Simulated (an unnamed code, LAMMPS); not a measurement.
# Ionic liquid EMIM+ Br- at 450 K (160 atoms) in motion

How do the atoms of ionic liquid EMIM+ Br- at 450 K (160 atoms) move, and what local order do they keep?

Method: Kohn-Sham DFT, PBEsol, PAW (set soft_2), plane waves, in the unnamed code.

This is a report of a sequence of runs, with most program output left out.

## 1. Starting point

The cell holds 160 atoms: 48 C, 16 N, 88 H and 8 Br. Its edges and angles: a = 12.179 Å, b = 12.179 Å, c = 12.179 Å, α = 90.0°, β = 90.0°, γ = 90.0°. 8 EMIM+, 8 Br- placed at random, at 1.41 g/cm³; overlaps pushed apart, then 10 ps at 700 K with Joung-Cheatham ions (J. Phys. Chem. B 112, 9020 (2008)); MMFF94 bonds, angles, torsions, charges and radii (Halgren, J. Comput. Chem. 17, 490 (1996)) in harmonic and 12-6 forms; charges of ions scaled by 0.8. Snapshot after 30 ps at 450 K and fixed volume.

Limits known from the start: The network of contacts between molecules at the start is that of the classical potential that made the cell, and needn't be the one that DFT or experiment would give. The functional has no dispersion term, which matters for the binding between molecules or layers. The density was typed from a rule of thumb and may lie off the real one at this temperature. Only the Γ point is sampled, in a cell whose shortest periodic width is 12 Å.

## 2. Making the structure

A classical potential makes the cell.

This step: classical MD, Joung-Cheatham ions (J. Phys. Chem. B 112, 9020 (2008)); MMFF94 bonds, angles, torsions, charges and radii (Halgren, J. Comput. Chem. 17, 490 (1996)) in harmonic and 12-6 forms; charges of ions scaled by 0.8 (LAMMPS 22 Jul 2025 - Update 4).

File in.lmp:

```
# ionic liquid EMIM+ Br-
units real
atom_style full
boundary p p p
bond_style harmonic
angle_style harmonic
dihedral_style opls
improper_style harmonic
special_bonds lj 0 0 0.5 coul 0 0 0.75
read_data data.lmp
neigh_modify delay 0 every 1 check yes one 4000
comm_modify cutoff 12.0
timestep 0.5
thermo_style custom step time temp pe press density
thermo_modify norm yes
# push overlapping molecules apart
pair_style soft 2.6
pair_coeff * * 0.0
variable a equal ramp(1,60)
fix ad all adapt 1 pair soft a * * v_a
velocity all create 700 587847 mom yes dist gaussian
fix lim all nve/limit 0.03
fix lan all langevin 700 700 50 587848 zero yes
thermo 1000
run 3000 post no
unfix ad
pair_style lj/cut/coul/long 9.0
pair_modify mix arithmetic tail yes
pair_coeff 1 1 0.0678 3.3680   # C
pair_coeff 2 2 0.0721 3.1460   # N
pair_coeff 3 3 0.0678 3.5860   # C
pair_coeff 4 4 0.0678 3.3270   # C
pair_coeff 5 5 0.0216 2.5400   # H
pair_coeff 6 6 0.0270 4.9017   # Br
# [... 18 lines left out ...]
compute msd all msd com yes
thermo 7500
fix md all nvt temp 450 450 100
run 30000 post no
print "== T450: mean square displacement over the hold $(c_msd[4]:%.2f) A^2"
unfix md
uncompute msd
write_dump all custom T450.dump id type xs ys zs modify sort id
```

Run with:

```sh
$ lmp -in in.lmp -log none -nocite
```

The input also reads data.lmp (atoms, bonds and types; not printed here).

## 3. Single point at the start

A single point comes first, to see the forces before anything moves.

File input.yaml:

```yaml
crystal:
  lattice:
    - [12.17923, 0.0, 0.0]
    - [0.0, 12.17923, 0.0]
    - [0.0, 0.0, 12.17923]
  atoms:
    - { symbol: C, position: [0.43488, 0.61686, 0.13377] }
    - { symbol: C, position: [0.40285, 0.73459, 0.10514] }
    - { symbol: "N", position: [0.48399, 0.81498, 0.13679] }
    - { symbol: C, position: [0.50768, 0.83498, 0.25076] }
    - { symbol: C, position: [0.58386, 0.92118, 0.25616] }
    - { symbol: "N", position: [0.60742, 0.94842, 0.15515] }
    - { symbol: C, position: [0.68529, 0.03622, 0.1217] }
    - { symbol: C, position: [0.54192, 0.89473, 0.0802] }
    - { symbol: H, position: [0.39249, 0.55204, 0.09094] }
    - { symbol: H, position: [0.41533, 0.59884, 0.21913] }
    - { symbol: H, position: [0.52231, 0.61594, 0.11072] }
    - { symbol: H, position: [0.39718, 0.75187, 0.01629] }
    - { symbol: H, position: [0.3204, 0.76829, 0.12993] }
    - { symbol: H, position: [0.4686, 0.7839, 0.31222] }
    - { symbol: H, position: [0.63333, 0.94614, 0.32523] }
    - { symbol: H, position: [0.76155, 0.99399, 0.08916] }
    - { symbol: H, position: [0.7143, 0.07687, 0.19834] }
    - { symbol: H, position: [0.64957, 0.09859, 0.06865] }
    - { symbol: H, position: [0.53105, 0.92636, 0.99754] }
    - { symbol: C, position: [0.90612, 0.26042, 0.676] }
    - { symbol: C, position: [0.90063, 0.33861, 0.5848] }
    - { symbol: "N", position: [0.78476, 0.36626, 0.56463] }
    - { symbol: C, position: [0.72198, 0.42481, 0.64591] }
    - { symbol: C, position: [0.61434, 0.4221, 0.61295] }
    - { symbol: "N", position: [0.61412, 0.35164, 0.52214] }
    - { symbol: C, position: [0.51287, 0.31404, 0.47045] }
    - { symbol: C, position: [0.71553, 0.33416, 0.48562] }
    - { symbol: H, position: [0.98766, 0.22851, 0.67962] }
    - { symbol: H, position: [0.84568, 0.19659, 0.66764] }
    - { symbol: H, position: [0.88649, 0.30291, 0.75689] }
    - { symbol: H, position: [0.94211, 0.40976, 0.61082] }
    - { symbol: H, position: [0.94151, 0.29669, 0.52048] }
    [... 122 atom lines left out ...]
    - { symbol: Br, position: [0.84086, 0.04655, 0.44575] }
    - { symbol: Br, position: [0.51982, 0.70901, 0.82654] }
    - { symbol: Br, position: [0.73386, 0.38229, 0.18849] }
    - { symbol: Br, position: [0.21889, 0.29822, 0.62639] }
    - { symbol: Br, position: [0.20933, 0.83435, 0.40607] }
    - { symbol: Br, position: [0.15169, 0.56385, 0.07833] }
kpoints:
  mp_grid: { grid: [1, 1, 1] }
hamiltonian:
  xc: pbesol
scf:
  occupations: { method: fixed }
output:
  forces: true
```

Run with:

```sh
$ dft run input.yaml --threads 4 --pin off --max-ram 8192MiB --backend cpu --events-out ev --progress --plain --runs-dir out
```

It took 16 s on 4 threads of Arm Neoverse V2, shared host; peak memory 2.1 GiB.

Numbers from this run:

| Property | Result |
| --- | --- |
| free energy | -41178.5167 eV |
| free energy per atom | -257.3657 eV/atom |
| SCF cycles | 10 |
| r.m.s. force component | 1.248 eV/Å |
| longest force | 7.568 eV/Å |
| Fermi energy | 0.8536 eV |

The r.m.s. force component of 1.2 eV/Å sets the starting point.

Length of the force by element:

| element | coordination | atoms | mean length of the force (eV/Å) | spread | least | most |
| --- | --- | --- | --- | --- | --- | --- |
| Br | all | 8 | 0.216 | 0.076 | 0.151 | 0.402 |
| C | all | 48 | 2.58 | 1.41 | 0.643 | 7.57 |
| H | all | 88 | 1.21 | 1.06 | 0.0705 | 7.30 |
| N | all | 16 | 2.29 | 1.17 | 0.474 | 4.49 |

## 4. Dynamics at 450 K

Without a thermostat the total energy must stay constant, which tests forces and time step. The time step is 0.5 fs, short enough for the stretching of bonds to hydrogen.

Changes to input.yaml since step 3:

```diff
@@ -15 +15,8 @@
   forces: true
+md:
+  timestep: 0.5
+  n_steps: 250
+  ensemble: nve
+  temperature: 450
+  initial_velocities: maxwell_boltzmann
+  seed: 927
```

Run time: 34 min. Hardware: 4 threads; peak memory 2.1 GiB.

The program notes that it switched symmetry off.

The trajectory, sampled:

| time (fs) | T (K) | potential (meV/atom) | conserved (meV/atom) |
| --- | --- | --- | --- |
| 0.0 | 450 | 0.0 | 0.00 |
| 8.5 | 482 | -4.2 | -0.09 |
| 16.5 | 454 | -0.5 | -0.03 |
| 25.0 | 474 | -3.1 | -0.08 |
| 33.5 | 475 | -3.3 | -0.13 |
| 41.5 | 467 | -2.3 | -0.06 |
| 50.0 | 495 | -5.9 | -0.15 |
| 58.5 | 454 | -0.6 | -0.07 |
| 66.5 | 491 | -5.3 | -0.07 |
| 75.0 | 461 | -1.5 | -0.06 |
| 83.5 | 469 | -2.5 | -0.09 |
| 91.5 | 491 | -5.3 | -0.07 |
| 100.0 | 472 | -2.9 | -0.05 |
| 108.5 | 477 | -3.6 | -0.09 |
| 116.5 | 526 | -9.9 | -0.11 |
| 125.0 | 490 | -5.2 | -0.07 |

Mean square displacement from the first frame to the last: C 0.24 Å², N 0.17 Å², H 0.75 Å², Br 0.19 Å².

The mean square displacement by time lag:

| time lag (fs) | Br (Å²) | C (Å²) | H (Å²) | N (Å²) |
| --- | --- | --- | --- | --- |
| 0.5 | 4.5e-6 | 2.3e-5 | 3.1e-4 | 2.2e-5 |
| 5.5 | 5.2e-4 | 0.00252 | 0.0283 | 0.00246 |
| 8.0 | 0.00106 | 0.00482 | 0.0476 | 0.00475 |
| 13.0 | 0.00270 | 0.0102 | 0.0861 | 0.00979 |
| 18.5 | 0.00531 | 0.0159 | 0.112 | 0.0147 |
| 23.5 | 0.00840 | 0.0208 | 0.120 | 0.0192 |
| 26.0 | 0.0102 | 0.0236 | 0.130 | 0.0219 |
| 31.5 | 0.0149 | 0.0307 | 0.158 | 0.0288 |
| 36.5 | 0.0198 | 0.0381 | 0.193 | 0.0346 |
| 39.0 | 0.0225 | 0.0420 | 0.211 | 0.0371 |
| 44.0 | 0.0284 | 0.0502 | 0.237 | 0.0414 |
| 49.5 | 0.0357 | 0.0600 | 0.271 | 0.0467 |
| 54.5 | 0.0429 | 0.0696 | 0.307 | 0.0529 |
| 57.0 | 0.0467 | 0.0745 | 0.328 | 0.0565 |
| 62.5 | 0.0554 | 0.0860 | 0.376 | 0.0649 |

The drift taken off is the plain mean over atoms, not the centre of mass, so with hydrogen in the cell the heavy atoms' values at short lags are too large.

Over the second half of 125 fs the temperature averages 482 K with swings of 17 K r.m.s. The conserved energy stays within 0.21 meV/atom, peak to peak. From first frame to last H has the largest mean square displacement, 0.75 Å² at the end; the farthest move is 1.84 Å. The run spans 0.12 ps, too short for its means to be equilibrium values.

## 5. Local order late in the run

The g(r) is a mean over the second half.

Density 1.41 g/cm³, 11.29 Å³ an atom.

Mean of 14 frames. Pair distribution functions g(r), in bins of 0.2 Å:

| r (Å) | total | H-H | H-C | H-N | H-Br | C-C | C-N |
| --- | --- | --- | --- | --- | --- | --- | --- |
| 0.90 | 0.02 | 0.00 | 0.06 | 0.00 | 0.00 | 0.00 | 0.00 |
| 1.10 | 4.00 | 0.00 | 12.10 | 0.00 | 0.00 | 0.00 | 0.00 |
| 1.30 | 1.10 | 0.00 | 0.11 | 0.00 | 0.00 | 2.27 | 14.38 |
| 1.50 | 0.77 | 0.04 | 0.00 | 0.00 | 0.00 | 2.47 | 8.82 |
| 1.70 | 0.53 | 1.72 | 0.00 | 0.00 | 0.00 | 0.10 | 0.00 |
| 1.90 | 0.55 | 1.56 | 0.03 | 0.62 | 0.00 | 0.00 | 0.00 |
| 2.10 | 1.41 | 0.36 | 1.12 | 6.30 | 0.00 | 0.83 | 1.45 |
| 2.30 | 0.98 | 0.91 | 0.88 | 1.29 | 0.47 | 1.38 | 1.69 |
| 2.50 | 0.90 | 1.17 | 0.44 | 0.27 | 0.94 | 2.85 | 1.10 |
| 2.70 | 0.86 | 1.16 | 0.96 | 0.68 | 1.79 | 0.17 | 0.05 |
| 2.90 | 0.75 | 0.96 | 0.99 | 0.52 | 1.33 | 0.01 | 0.00 |
| 3.10 | 0.79 | 1.11 | 0.90 | 0.48 | 1.31 | 0.20 | 0.12 |
| 3.30 | 1.12 | 0.79 | 1.70 | 1.25 | 1.33 | 0.77 | 0.18 |
| 3.50 | 0.90 | 0.85 | 0.89 | 0.68 | 1.15 | 1.01 | 1.10 |
| 3.70 | 0.95 | 0.95 | 0.83 | 0.62 | 1.36 | 1.29 | 0.85 |
| 3.90 | 0.95 | 0.95 | 0.87 | 1.06 | 1.35 | 0.87 | 0.41 |
| 4.10 | 1.02 | 0.91 | 1.00 | 1.29 | 1.22 | 0.90 | 0.74 |
| 4.30 | 1.03 | 1.01 | 1.03 | 1.01 | 1.29 | 0.97 | 0.74 |
| 4.50 | 1.01 | 0.98 | 0.91 | 1.08 | 1.21 | 0.91 | 0.95 |
| 4.70 | 0.96 | 0.94 | 0.91 | 0.92 | 1.18 | 0.71 | 1.05 |
| 4.90 | 0.98 | 0.93 | 0.93 | 0.96 | 0.94 | 1.11 | 1.00 |
| 5.10 | 0.96 | 0.99 | 0.96 | 0.87 | 0.84 | 0.94 | 1.08 |
| 5.30 | 0.99 | 1.02 | 0.97 | 0.98 | 0.91 | 0.88 | 1.07 |
| 5.50 | 1.03 | 1.01 | 1.08 | 1.01 | 0.91 | 0.93 | 1.07 |
| 5.70 | 1.00 | 0.97 | 1.02 | 1.04 | 0.82 | 1.03 | 1.07 |
| 5.90 | 0.98 | 1.05 | 1.00 | 0.91 | 0.94 | 1.00 | 0.84 |

## 6. Single point at the last frame

The last frame is solved again with fuller output, to read the electronic structure of a thermally displaced geometry.

File input.yaml:

```yaml
crystal:
  lattice:
    - [12.17923, 0.0, 0.0]
    - [0.0, 12.17923, 0.0]
    - [0.0, 0.0, 12.17923]
  atoms:
    - { symbol: C, position: [0.43368, 0.64357, 0.11632] }
    - { symbol: C, position: [0.39095, 0.7551, 0.14259] }
    - { symbol: "N", position: [0.46735, 0.84116, 0.1613] }
    - { symbol: C, position: [0.50634, 0.87455, 0.26653] }
    - { symbol: C, position: [0.5866, 0.95425, 0.24499] }
    - { symbol: "N", position: [0.60754, 0.95999, 0.13798] }
    - { symbol: C, position: [0.69306, 0.02848, 0.09772] }
    - { symbol: C, position: [0.53821, 0.88615, 0.0834] }
    - { symbol: H, position: [0.36797, 0.5836, 0.10545] }
    - { symbol: H, position: [0.48544, 0.61017, 0.18373] }
    - { symbol: H, position: [0.46185, 0.64704, 0.03553] }
    - { symbol: H, position: [0.35272, 0.78553, 0.06237] }
    - { symbol: H, position: [0.32146, 0.76984, 0.20523] }
    - { symbol: H, position: [0.4529, 0.87105, 0.33719] }
    - { symbol: H, position: [0.64049, 0.99263, 0.30715] }
    - { symbol: H, position: [0.71081, 0.01347, 0.01256] }
    - { symbol: H, position: [0.77233, 0.01534, 0.15261] }
    - { symbol: H, position: [0.67401, 0.11277, 0.12196] }
    - { symbol: H, position: [0.54271, 0.85042, 0.99635] }
    - { symbol: C, position: [0.93428, 0.25156, 0.66873] }
    - { symbol: C, position: [0.88935, 0.33156, 0.58255] }
    - { symbol: "N", position: [0.77595, 0.34604, 0.56954] }
    - { symbol: C, position: [0.71091, 0.42146, 0.62267] }
    - { symbol: C, position: [0.606, 0.40226, 0.58375] }
    - { symbol: "N", position: [0.61931, 0.33405, 0.49737] }
    - { symbol: C, position: [0.52552, 0.2984, 0.42881] }
    - { symbol: C, position: [0.72089, 0.29786, 0.48913] }
    - { symbol: H, position: [0.02569, 0.24169, 0.65574] }
    - { symbol: H, position: [0.89602, 0.17035, 0.65403] }
    - { symbol: H, position: [0.9152, 0.26947, 0.75217] }
    - { symbol: H, position: [0.92167, 0.41387, 0.60419] }
    - { symbol: H, position: [0.92005, 0.3071, 0.50161] }
    [... 122 atom lines left out ...]
    - { symbol: Br, position: [0.81485, 0.04838, 0.44291] }
    - { symbol: Br, position: [0.53667, 0.70003, 0.84266] }
    - { symbol: Br, position: [0.68404, 0.36848, 0.21577] }
    - { symbol: Br, position: [0.26342, 0.32381, 0.61034] }
    - { symbol: Br, position: [0.22882, 0.84049, 0.3735] }
    - { symbol: Br, position: [0.13788, 0.55901, 0.06933] }
kpoints:
  mp_grid: { grid: [1, 1, 1] }
hamiltonian:
  xc: pbesol
scf:
  occupations: { method: fixed }
output:
  forces: true
  stress: true
  populations: intrinsic
  dos:
    method: { smearing: { sigma: 0.1 } }
    de: 0.1
    projected: { site_lists: { Br: [Br], C: [C], H: [H], "N": ["N"] } }
  eigenvalues: true
  write_density: true
  write_potential: true
  volumetric_format: npy
```

Run time: 29 s. Hardware: 4 threads; peak memory 2.3 GiB.

The program notes that the exchange-correlation potential is rough where the density is thin.

Read from the output:

| Quantity | Value |
| --- | --- |
| free energy | -41179.3543 eV |
| free energy per atom | -257.3710 eV/atom |
| SCF cycles | 10 |
| pressure | 0.3829 GPa |
| r.m.s. force component | 1.059 eV/Å |
| longest force | 5.105 eV/Å |
| Fermi energy | 0.4266 eV |
| gap (highest filled to lowest empty level) | 2.789 eV |

Length of the force by element:

| element | coordination | atoms | mean length of the force (eV/Å) | spread | least | most |
| --- | --- | --- | --- | --- | --- | --- |
| Br | all | 8 | 0.350 | 0.134 | 0.148 | 0.566 |
| C | all | 48 | 2.35 | 1.01 | 0.553 | 5.10 |
| H | all | 88 | 1.08 | 0.631 | 0.170 | 3.60 |
| N | all | 16 | 2.09 | 0.964 | 0.566 | 4.56 |

Intrinsic-atomic-orbital charges by element:

| element | coordination | atoms | mean charge (e) | spread | least | most |
| --- | --- | --- | --- | --- | --- | --- |
| Br | all | 8 | -0.763 | 0.041 | -0.820 | -0.683 |
| C | all | 48 | -0.243 | 0.187 | -0.566 | 0.0279 |
| H | all | 88 | 0.199 | 0.0222 | 0.136 | 0.241 |
| N | all | 16 | 0.017 | 0.0105 | -0.0048 | 0.0348 |

(Continued in part 2 of 2.)

[Logs are printed without paths, hosts, clocks, repeated set-up lines and the standing remarks that a program may print on its own settings, such as how far it seeks lower states.]

[Hosts, paths, dates, database ids (printed as entryN), source tags and the programs' standing remarks are cut or masked in the printed files.]

[The MMFF94 radii named for the starting cell were scaled by 0.96; in molecules described by MMFF94, hydrogen bound to N, O or S took a small fixed 12-6 site in their place.]
